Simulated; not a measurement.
Rows from a G0W0 calculation on CaS (Oldhamite) (G0W0 on PBE, plane waves, PAW; PAW set soft_1; 6×6×6 mesh, 137 empty bands, screening to 120 eV, plasmon pole, PAW set soft_1 files), in eV. Spin-orbit coupling is left out.

The database entry behind the starting cell differs from later determinations by our own check (0.1 to 0.3 % short, probably kX units), so it need not match the best structure at ambient conditions.

| row | Σx | Σc | Vxc | Z |
| --- | --- | --- | --- | --- |
| A | -6.64 | -4.74 | -12.71 | 0.81 |
| B | -18.07 | 1.99 | -15.18 | 0.78 |
| C | -8.80 | -5.16 | -15.87 | 0.80 |
| D | -5.73 | -3.97 | -10.50 | 0.82 |
| E | -17.80 | 2.28 | -14.51 | 0.78 |

**Question.** Which rows are filled states and which are empty ones, and how can one tell?

Filled: B and E. Empty: A, C and D. The sign of Σc tells: for a filled state bare exchange, which holds its interaction with itself, lies below Vxc (Σx − Vxc is -2.9 eV or lower here) and screening gives part back as a positive Σc. For an empty state Σx lies above Vxc (+4.8 eV or more) and the Coulomb hole leaves Σc negative.

Measured cost: 4.7 s on 1 × NVIDIA GB200 (shared by up to 2 runs) with 24 threads of Arm Neoverse V2, shared host (G0W0, PBE, CaS, 2 atoms, k-mesh 6×6×6, cutoff 420 eV, 137 empty bands, screening cutoff 120 eV, plasmon pole).

[Runs of the session that timed out or met a known fault of the program may be left out.]

[Cells called generated may have been cut or substituted from an entry of the Crystallography Open Database or the Materials Project.]

[Hosts, paths, dates, database ids (printed as entryN), source tags and the programs' standing remarks are cut or masked in the printed files.]
